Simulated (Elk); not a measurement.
# BaF2 (Frankdicksonite): optical spectrum from first principles

Wanted: where BaF2 (Frankdicksonite) starts to absorb, how strongly, and its refractive index.

Main program and level: Elk 11.2.3 (patched build); DFT, LDA, all-electron APW+lo, Dirac cores, scalar-relativistic bands, independent-particle optical response without local fields.

### 1. Starting point

Symmetry: Fm-3m, No. 225, cubic system. Conventional cell: a = 6.200 Å, b = 6.200 Å, c = 6.200 Å, α = 90.00°, β = 90.00°, γ = 90.00°. Ba has 8 F at 2.68 Å nearest. Nearest to F lie 4 Ba at 2.68 Å. Farther neighbours and most contacts between anions are not listed.

### 2. Ground state

First the ground state: is it a metal or has it a gap?

This step: DFT, LDA, all-electron APW+lo, Dirac cores, scalar-relativistic bands, ground state (Elk 11.2.3 (patched build)).

elk.in reads:

```
tasks
  0
  120

xctype
  3

nempty
  10

lorbcnd
  .true.

rgkmax
  7.0

swidth
  0.0018375

maxscl
  100

epsengy
  1e-05

sppath
  './'

avec
  0.000000000000 5.858245472646 5.858245472646
  5.858245472646 0.000000000000 5.858245472646
  5.858245472646 5.858245472646 0.000000000000

atoms
  2
  'Ba.in'
  1
  0.000000000000 0.000000000000 0.000000000000   0.000 0.000 0.000
  'F.in'
  2
  0.750000000000 0.750000000000 0.750000000000   0.000 0.000 0.000
  0.250000000000 0.250000000000 0.250000000000   0.000 0.000 0.000

ngridk
  9 9 9
```

Run with:

```bash
> OMP_NUM_THREADS=4 elk
```

Numbers of over 12 decimals in the logs are rounded to 6 here.

Output:

```text
┌─────────────────────────┐
│ Elk code version 11.2.3 │
└─────────────────────────┘

All units are atomic (Hartree, Bohr, etc.)

┌─────────────────────────────────────────────────┐
│ Ground-state run starting from atomic densities │
└─────────────────────────────────────────────────┘

Lattice vectors :
   0.000000000       5.858245473       5.858245473
   5.858245473       0.000000000       5.858245473
   5.858245473       5.858245473       0.000000000

Reciprocal lattice vectors :
 -0.5362685241      0.5362685241      0.5362685241
  0.5362685241     -0.5362685241      0.5362685241
  0.5362685241      0.5362685241     -0.5362685241

Unit cell volume      :    402.0987216
Brillouin zone volume :   0.6168888387

Muffin-tin inner radius fraction :   0.1000000000E-01

Nuclei treated as point charges

Species : 1 (Ba)
 parameters loaded from : Ba.in
 name : barium
 nuclear charge    :   -56.00000000
 electronic charge :    56.00000000
 atomic mass :    250331.8071
 muffin-tin radius :    2.800000000
 number of radial points in muffin-tin :    697
 inner part over the whole radius :   0.9835155414E-02
 number on inner part of muffin-tin    :    498
 approximate nuclear radius :   0.9171481901E-04
 number of mesh points to nuclear radius :    252
 atomic positions (lattice), magnetic fields (Cartesian) :
  1 :   0.00000000  0.00000000  0.00000000    0.00000000  0.00000000  0.00000000

Species : 2 (F)
 parameters loaded from : F.in
 name : fluorine
 nuclear charge    :   -9.000000000
 electronic charge :    9.000000000
 atomic mass :    34631.97045
 muffin-tin radius :    2.000000000
 number of radial points in muffin-tin :    297
 inner part over the whole radius :   0.9701541786E-02
 number on inner part of muffin-tin    :    205
 approximate nuclear radius :   0.5278478738E-04
 number of mesh points to nuclear radius :     88
 atomic positions (lattice), magnetic fields (Cartesian) :
  1 :  -0.25000000 -0.25000000 -0.25000000    0.00000000  0.00000000  0.00000000
  2 :   0.25000000  0.25000000  0.25000000    0.00000000  0.00000000  0.00000000

Total number of atoms per unit cell :    3
Total muffin-tin volume :    158.9729659
 ratio of muffin-tin to unit cell volume :   0.3953580484

Spin treatment :
 spin-unpolarised

Number of Bravais lattice symmetries :   48
Number of crystal symmetries         :   48
Crystal has inversion symmetry
Real symmetric eigensolver will be used

k-point grid :      9     9     9
k-point offset :    0.000000000       0.000000000       0.000000000
k-point set is reduced with full crystal symmetry group
Total number of k-points :       35

Muffin-tin radius times maximum |G+k| :    7.000000000
 using average radius
Maximum |G+k| for APW functions       :    3.088235294
Maximum (1/2)|G+k|²                   :    4.768598616
Maximum |G| for potential and density :    12.00000000
Constant for pseudocharge density :    8
 order of it for each species :   15  15
 order of it for pair densities of each species (exact exchange by exxq0 0: 15) :   15   6
Radial integration step length :    1

G-vector grid sizes :     32    32    32
Number of G-vectors :    11791

Maximum angular momentum used for
 APW functions            :    8
 outer part of muffin-tin :    6
 inner part of muffin-tin :    2

Total nuclear charge    :   -74.00000000
Total core charge       :    40.00000000
Total valence charge    :    34.00000000
Total excess charge     :    0.000000000
Total electronic charge :    74.00000000

Effective Wigner radius, rₛ :    1.090613295

Number of empty states         :     30
Total number of valence states :     48
Total number of core states    :     40

Conduction state local-orbitals added automatically
Third-order local-orbitals added for an l without core states : F
Total number of local-orbitals :    181

Exchange-correlation functional :      3     0     0
 Perdew-Wang/Ceperley-Alder, Phys. Rev. B 45, 13244 (1992)
 gradient requirement :    0
 local density approximation (LDA)

Smearing type :    3
 Fermi-Dirac
Smearing width :   0.1837500000E-02
Effective electronic temperature (K) :    580.2366081

Mixing type :    3
 Broyden mixing, J. Phys. A: Math. Gen. 17, L317 (1984)

Kohn-Sham potential initialised from atomic data

┌──────────────────────────────┐
│ Self-consistent loop started │
└──────────────────────────────┘

┌─────────────────┐
│ Loop number : 1 │
└─────────────────┘

Energies :
 Fermi                       :    -0.161931
 sum of occupied eigenvalues :     -5116.4237450446
 electron kinetic            :      8879.5828617220
 core electron kinetic       :      8560.2102906245
 Coulomb                     :     -16999.647924551
 Coulomb potential           :     -13704.513936157
 nuclear-nuclear             :     -721.80803902156
 electron-nuclear            :     -18863.768595076
 Hartree                     :      2585.9287095470
 Madelung                    :     -10147.390956472
 xc potential                :     -291.49267060989
 exchange                    :     -205.51559117549
 correlation                 :     -6.741705
 electron entropic           :    -0.46089110985859E-11
 total energy                :     -8332.3223587990

Density of states at Fermi energy :   0.5441413467E-07
 (states/Hartree/unit cell)

Estimated indirect band gap :   0.3145807368
 from k-point 19 to k-point 1
Estimated direct band gap   :   0.3191289425
 at k-point 1

Charges :
 core                        :    40.00000000
 valence                     :    34.00000000
 interstitial                :    1.987516674
 muffin-tins (core leakage)
  species : 1 (Ba)
   atom 1                    :    53.55067509     (  0.1726093004E-05)
  species : 2 (F)
   atom 1                    :    9.230904119     ( -0.4730094689E-05)
   atom 2                    :    9.230904119     ( -0.4730094689E-05)
 total in muffin-tins        :    72.01248333
 total calculated charge     :    73.99987185
 total charge                :    74.00000000
 error                       :   0.1281497942E-03

┌─────────────────┐
│ Loop number : 2 │
└─────────────────┘

Energies :
 Fermi                       :    -0.158853
 sum of occupied eigenvalues :     -5116.3321383639
 electron kinetic            :      8877.8065722494
 core electron kinetic       :      8559.4874464173
 Coulomb                     :     -16999.597293334
 Coulomb potential           :     -13704.484985327
 nuclear-nuclear             :     -721.80803902156
 electron-nuclear            :     -18863.695634262
 Hartree                     :      2585.9063799491
 Madelung                    :     -10147.354800671
 xc potential                :     -289.65372528664
 exchange                    :     -205.50454957631
 correlation                 :     -6.741263
 electron entropic           :    -0.46071887118252E-11
 total energy                :     -8334.0365336693

Density of states at Fermi energy :   0.5441678043E-07
 (states/Hartree/unit cell)

Estimated indirect band gap :   0.3126963777
 from k-point 19 to k-point 1
Estimated direct band gap   :   0.3171910720
 at k-point 1

Charges :
 core                        :    40.00000000
 valence                     :    34.00000000
 interstitial                :    1.994943543
 muffin-tins (core leakage)
  species : 1 (Ba)
   atom 1                    :    53.55382896     (  0.1723368584E-05)
  species : 2 (F)
   atom 1                    :    9.225613747     ( -0.4730094644E-05)
   atom 2                    :    9.225613747     ( -0.4730094644E-05)
 total in muffin-tins        :    72.00505646
 total calculated charge     :    73.99987233
 total charge                :    74.00000000
 error                       :   0.1276661798E-03

RMS change in Kohn-Sham potential (target) :   0.2420666540     (  0.1000000000E-05)
Absolute change in total energy (target)   :    1.714174870     (  0.1000000000E-04)

[... 13 loops left out ...]

┌──────────────────┐
│ Loop number : 16 │
└──────────────────┘

Energies :
 Fermi                       :     0.42440576717525E-01
 sum of occupied eigenvalues :     -5106.8310522771
 electron kinetic            :      8877.5130441819
 core electron kinetic       :      8560.6248217861
 Coulomb                     :     -16997.808450915
 Coulomb potential           :     -13703.534778890
 nuclear-nuclear             :     -721.80803902156
 electron-nuclear            :     -18861.034030178
 Hartree                     :      2585.0336182849
 Madelung                    :     -10146.041061470
 xc potential                :     -280.80931756933
 exchange                    :     -205.07969807814
 correlation                 :     -6.723542
 electron entropic           :    -0.45353510466673E-11
 total energy                :     -8332.0986463816

Density of states at Fermi energy :   0.5440939233E-07
 (states/Hartree/unit cell)

Estimated indirect band gap :   0.2372005937
 from k-point 19 to k-point 1
Estimated direct band gap   :   0.2410440172
 at k-point 1

Charges :
 core                        :    40.00000000
 valence                     :    34.00000000
 interstitial                :    2.333017734
 muffin-tins (core leakage)
  species : 1 (Ba)
   atom 1                    :    53.68717949     (  0.1616433288E-05)
  species : 2 (F)
   atom 1                    :    8.989901386     ( -0.4730093100E-05)
   atom 2                    :    8.989901386     ( -0.4730093100E-05)
 total in muffin-tins        :    71.66698227
 total calculated charge     :    73.99989149
 total charge                :    74.00000000
 error                       :   0.1085130720E-03

RMS change in Kohn-Sham potential (target) :   0.1360015958E-07 (  0.1000000000E-05)
Absolute change in total energy (target)   :   0.4088162314E-05 (  0.1000000000E-04)

Convergence targets achieved

┌──────────────────┐
│ Loop number : 17 │
└──────────────────┘

Energies :
 Fermi                       :     0.42440555173309E-01
 sum of occupied eigenvalues :     -5106.8310536269
 electron kinetic            :      8877.5130428549
 core electron kinetic       :      8560.6248212472
 Coulomb                     :     -16997.808450257
 Coulomb potential           :     -13703.534778427
 nuclear-nuclear             :     -721.80803902156
 electron-nuclear            :     -18861.034029384
 Hartree                     :      2585.0336181486
 Madelung                    :     -10146.041061043
 xc potential                :     -280.80931805445
 exchange                    :     -205.07969806883
 correlation                 :     -6.723542
 electron entropic           :    -0.45353510466673E-11
 total energy                :     -8332.0986470421

Density of states at Fermi energy :   0.5440939338E-07
 (states/Hartree/unit cell)

Estimated indirect band gap :   0.2372006177
 from k-point 19 to k-point 1
Estimated direct band gap   :   0.2410440408
 at k-point 1

Charges :
 core                        :    40.00000000
 valence                     :    34.00000000
 interstitial                :    2.333017674
 muffin-tins (core leakage)
  species : 1 (Ba)
   atom 1                    :    53.68717950     (  0.1616434339E-05)
  species : 2 (F)
   atom 1                    :    8.989901414     ( -0.4730093804E-05)
   atom 2                    :    8.989901414     ( -0.4730093804E-05)
 total in muffin-tins        :    71.66698233
 total calculated charge     :    73.99989149
 total charge                :    74.00000000
 error                       :   0.1085130759E-03

┌──────────────────────────────┐
│ Self-consistent loop stopped │
└──────────────────────────────┘

Wrote STATE.OUT
```

Elapsed: 16 s, on 4 threads of Arm Neoverse N1, shared host; peak memory 0.11 GiB.

This step gave:

| Item | Value |
| --- | --- |
| total energy | -8332 Ha |
| Fermi energy | 1.155 eV |
| DOS at the Fermi level | 2.00e-9 states/eV/cell |
| gap on the k-mesh | 6.455 eV |
| direct gap on the mesh | 6.559 eV |

There is a gap, 6.45 eV on this mesh (points off the mesh can give less), so no carriers' term is needed.

### 3. Independent particles

With the density converged, the vertical transitions are summed over the zone.

This step: DFT, LDA, all-electron APW+lo, Dirac cores, scalar-relativistic bands, independent-particle optical response without local fields (Elk 11.2.3 (patched build)).

elk.in, as its differences from that of step 2:

```diff
@@ -1,4 +1,6 @@
 tasks
-  0
-  120
+  121
+
+optcomp
+  1 1
 
@@ -17,9 +19,7 @@
 swidth
-  0.0018375
+  0.0055124
 
-maxscl
-  100
-
-epsengy
-  1e-05
+wplot
+  400 100 0
+  0.0 0.51449
```

Run with:

```bash
> OMP_NUM_THREADS=4 elk
```

Output:

```text
┌─────────────────────────────────┐
│ Elk code version 11.2.3 started │
└─────────────────────────────────┘

┌────────────────────┐
│ Current task : 121 │
└────────────────────┘

Info(dielectric):
 dielectric tensor written to EPSILON_ij.OUT
 optical conductivity written to SIGMA_ij.OUT
 for components
  i = 1, j = 1

┌──────────────────┐
│ Elk code stopped │
└──────────────────┘
```

The job ended after 2.6 s (4 threads; peak memory 0.04 GiB).

Numbers from this step:

| Quantity | Value |
| --- | --- |
| electronic dielectric constant ε∞, mean over x, y and z (by symmetry where fewer were run) | 2.520 |
| main peak of Im epsilon, first axis | 9.750 eV |

The Im ε, E ∥ x has structure finer than the step of the table below, so its rows give means over 0.5 eV, whole bins alone (the curve runs from 0 to 14.0 eV). Peaks (eV: height): 9.76: 4.04, 11.87: 2.55.

Values under the direct gap are tails of Lorentzian lines. Table of Im ε, E ∥ x by photon energy; means over each step:

```tsv
photon energy (eV)	Im ε, E ∥ x
0.5	0.00159
1.0	0.00322
1.5	0.00495
2.0	0.00685
2.5	0.00898
3.0	0.0115
3.5	0.0145
4.0	0.0182
4.5	0.0231
5.0	0.0301
5.5	0.0410
6.0	0.0629
6.5	0.153
7.0	0.407
7.5	0.737
8.0	1.07
8.5	1.28
9.0	1.71
9.5	3.44
10.0	3.63
10.5	3.17
11.0	2.22
11.5	1.68
12.0	2.24
12.5	1.51
13.0	1.45
13.5	1.62
```

The Re ε, E ∥ x by photon energy:

photon energy (eV), Re ε, E ∥ x and a bar from the least value:
```
      0.0       2.52 ###############
      0.5       2.52 ###############
      1.0       2.53 ###############
      1.5       2.54 ###############
      2.0       2.56 ###############
      2.5       2.59 ###############
      3.0       2.62 ################
      3.5       2.67 ################
      4.0       2.72 ################
      4.5       2.79 #################
      5.0       2.88 ##################
      5.5       2.99 ###################
      6.0       3.16 ####################
      6.5       3.42 #######################
      7.0       3.55 ########################
      7.5       3.76 ##########################
      8.0       3.79 ##########################
      8.5       4.04 ############################
      9.0       4.15 #############################
      9.5       4.21 ##############################
     10.0       2.16 ###########
     10.5       1.27 ###
     11.0       0.92 
     11.5       1.79 ########
     12.0       1.09 ##
     12.5       1.12 ##
     13.0       1.57 ######
     13.5       1.26 ###
```

The refractive index n and extinction k by photon energy:

```tsv
photon energy (eV)	n	k
0.0	1.59	0
0.5	1.59	5.0e-4
1.0	1.59	0.00101
1.5	1.60	0.00155
2.0	1.60	0.00214
2.5	1.61	0.00279
3.0	1.62	0.00353
3.5	1.63	0.00442
4.0	1.65	0.00550
4.5	1.67	0.00691
5.0	1.70	0.00883
5.5	1.73	0.0118
6.0	1.78	0.0172
6.5	1.85	0.0390
7.0	1.89	0.106
7.5	1.95	0.206
8.0	1.97	0.290
8.5	2.03	0.298
9.0	2.07	0.376
9.5	2.21	0.813
10.0	1.77	0.989
10.5	1.54	1.05
11.0	1.29	0.865
11.5	1.44	0.531
12.0	1.35	0.852
12.5	1.22	0.607
13.0	1.35	0.520
13.5	1.29	0.635
```

The reflectivity at normal incidence, E ∥ x by photon energy; read off at these points:

photon energy (eV), reflectivity at normal incidence, E ∥ x (%) and a bar from the least value:
```
    0.000        5.2 
    0.250        5.2 
    0.500        5.2 
    0.750        5.2 
    1.000        5.2 
    1.250        5.2 
    1.500        5.3 
    1.750        5.3 
    2.000        5.3 
    2.250        5.4 
    2.500        5.5 #
    2.750        5.5 #
    3.000        5.6 #
    3.250        5.7 #
    3.500        5.8 #
    3.750        5.9 #
    4.000        6.0 ##
    4.250        6.1 ##
    4.500        6.3 ##
    4.750        6.5 ###
    5.000        6.7 ###
    5.250        6.9 ###
    5.500        7.1 ####
    5.750        7.5 #####
    6.000        7.8 #####
    6.250        8.3 ######
    6.500        8.9 #######
    6.750        9.6 #########
    7.000        9.5 #########
    7.250       10.5 ###########
    7.500       10.8 ###########
    7.750       11.2 ############
    8.000       11.5 #############
    8.250       11.2 ############
    8.500       12.4 ###############
    8.750       13.2 ################
    9.000       13.5 #################
    9.250       16.9 ########################
    9.500       19.3 ############################
    9.750       20.1 ##############################
   10.000       18.2 ##########################
   10.250       18.5 ###########################
   10.325       18.9 ###########################
   10.500       18.4 ###########################
   10.750       16.0 ######################
   11.000       13.9 ##################
   11.250        9.3 ########
   11.500        7.6 #####
   11.750       12.1 ##############
   11.900       14.1 ##################
   12.000       13.6 #################
   12.250       10.8 ###########
   12.500        7.9 #####
   12.750        6.5 ###
   13.000        6.8 ###
   13.250        8.6 #######
   13.370        9.1 ########
   13.500        8.6 #######
   13.750        7.2 ####
```

The loss function −Im 1/ε at q → 0, E ∥ x has structure finer than the step of the table below, so its rows give means over 0.5 eV, whole bins alone (the curve runs from 0 to 14.0 eV). Peaks (eV: height): 11.23: 0.435, 12.36: 0.449, 13.62: 0.394.

Values under the direct gap are tails of Lorentzian lines. Loss function −Im 1/ε at q → 0, E ∥ x against energy loss; means over each step:

energy loss (eV), loss function −Im 1/ε at q → 0, E ∥ x and a bar:
```
      0.5      0.000 
      1.0      0.001 
      1.5      0.001 
      2.0      0.001 
      2.5      0.001 
      3.0      0.002 
      3.5      0.002 
      4.0      0.002 
      4.5      0.003 
      5.0      0.004 
      5.5      0.005 
      6.0      0.006 
      6.5      0.013 #
      7.0      0.031 ##
      7.5      0.050 ###
      8.0      0.069 #####
      8.5      0.073 #####
      9.0      0.082 ######
      9.5      0.118 ########
     10.0      0.196 ##############
     10.5      0.269 ###################
     11.0      0.381 ###########################
     11.5      0.304 ######################
     12.0      0.349 #########################
     12.5      0.424 ##############################
     13.0      0.327 #######################
     13.5      0.370 ##########################
```

Optical constants at common wavelengths, from n + ik = √ε:

```tsv
wavelength (nm)	n	k	R (%)	1/α
1550	1.59	0.001	5.2	153 µm
1064	1.59	0.001	5.2	71 µm
800	1.60	0.002	5.3	40 µm
633	1.60	0.002	5.3	24 µm
532	1.61	0.003	5.4	17 µm
450	1.61	0.003	5.5	11 µm
248	1.70	0.009	6.7	2.2 µm
```

Below the direct gap, k and the depth come from the tails of the Lorentzian lines, not from transitions.

### 4. Outcome

| Item | Value |
| --- | --- |
| electronic dielectric constant ε∞, mean over x, y and z (by symmetry where fewer were run) (independent particles) | 2.52 |
| main peak of Im epsilon, first axis | 9.75 eV |

At this level (LDA, independent particles) BaF2 has ε∞ = 2.52 and n = 1.59 at 1550 nm, and Im ε peaks at 9.8 eV. On the mesh the gap is 6.45 eV and the least direct gap 6.56 eV, so on this mesh the band edges lie at different points. Distinct maxima of Im ε, read by a parabola through the highest points, lie at 9.75 eV (4.0), 10.28 eV (3.6), 11.86 eV (2.5) and 13.34 eV (1.8). Excitons and phonon-assisted transitions are missing, and so are local fields; LDA gaps are as a rule too small, which pulls the onset down and ε∞ up. Spin-orbit coupling is left out although heavy atoms are present. The sum runs over mesh points, so small or evenly spaced maxima can still be ripples of the mesh.

[Machine, clock and banner lines and Python warnings are left out of the logs.]

[Logs are printed without paths, hosts, clocks, repeated set-up lines and the standing remarks that a program may print on its own settings, such as how far it seeks lower states.]

[Hosts, paths, dates, database ids (printed as entryN), source tags and the programs' standing remarks are cut or masked in the printed files.]
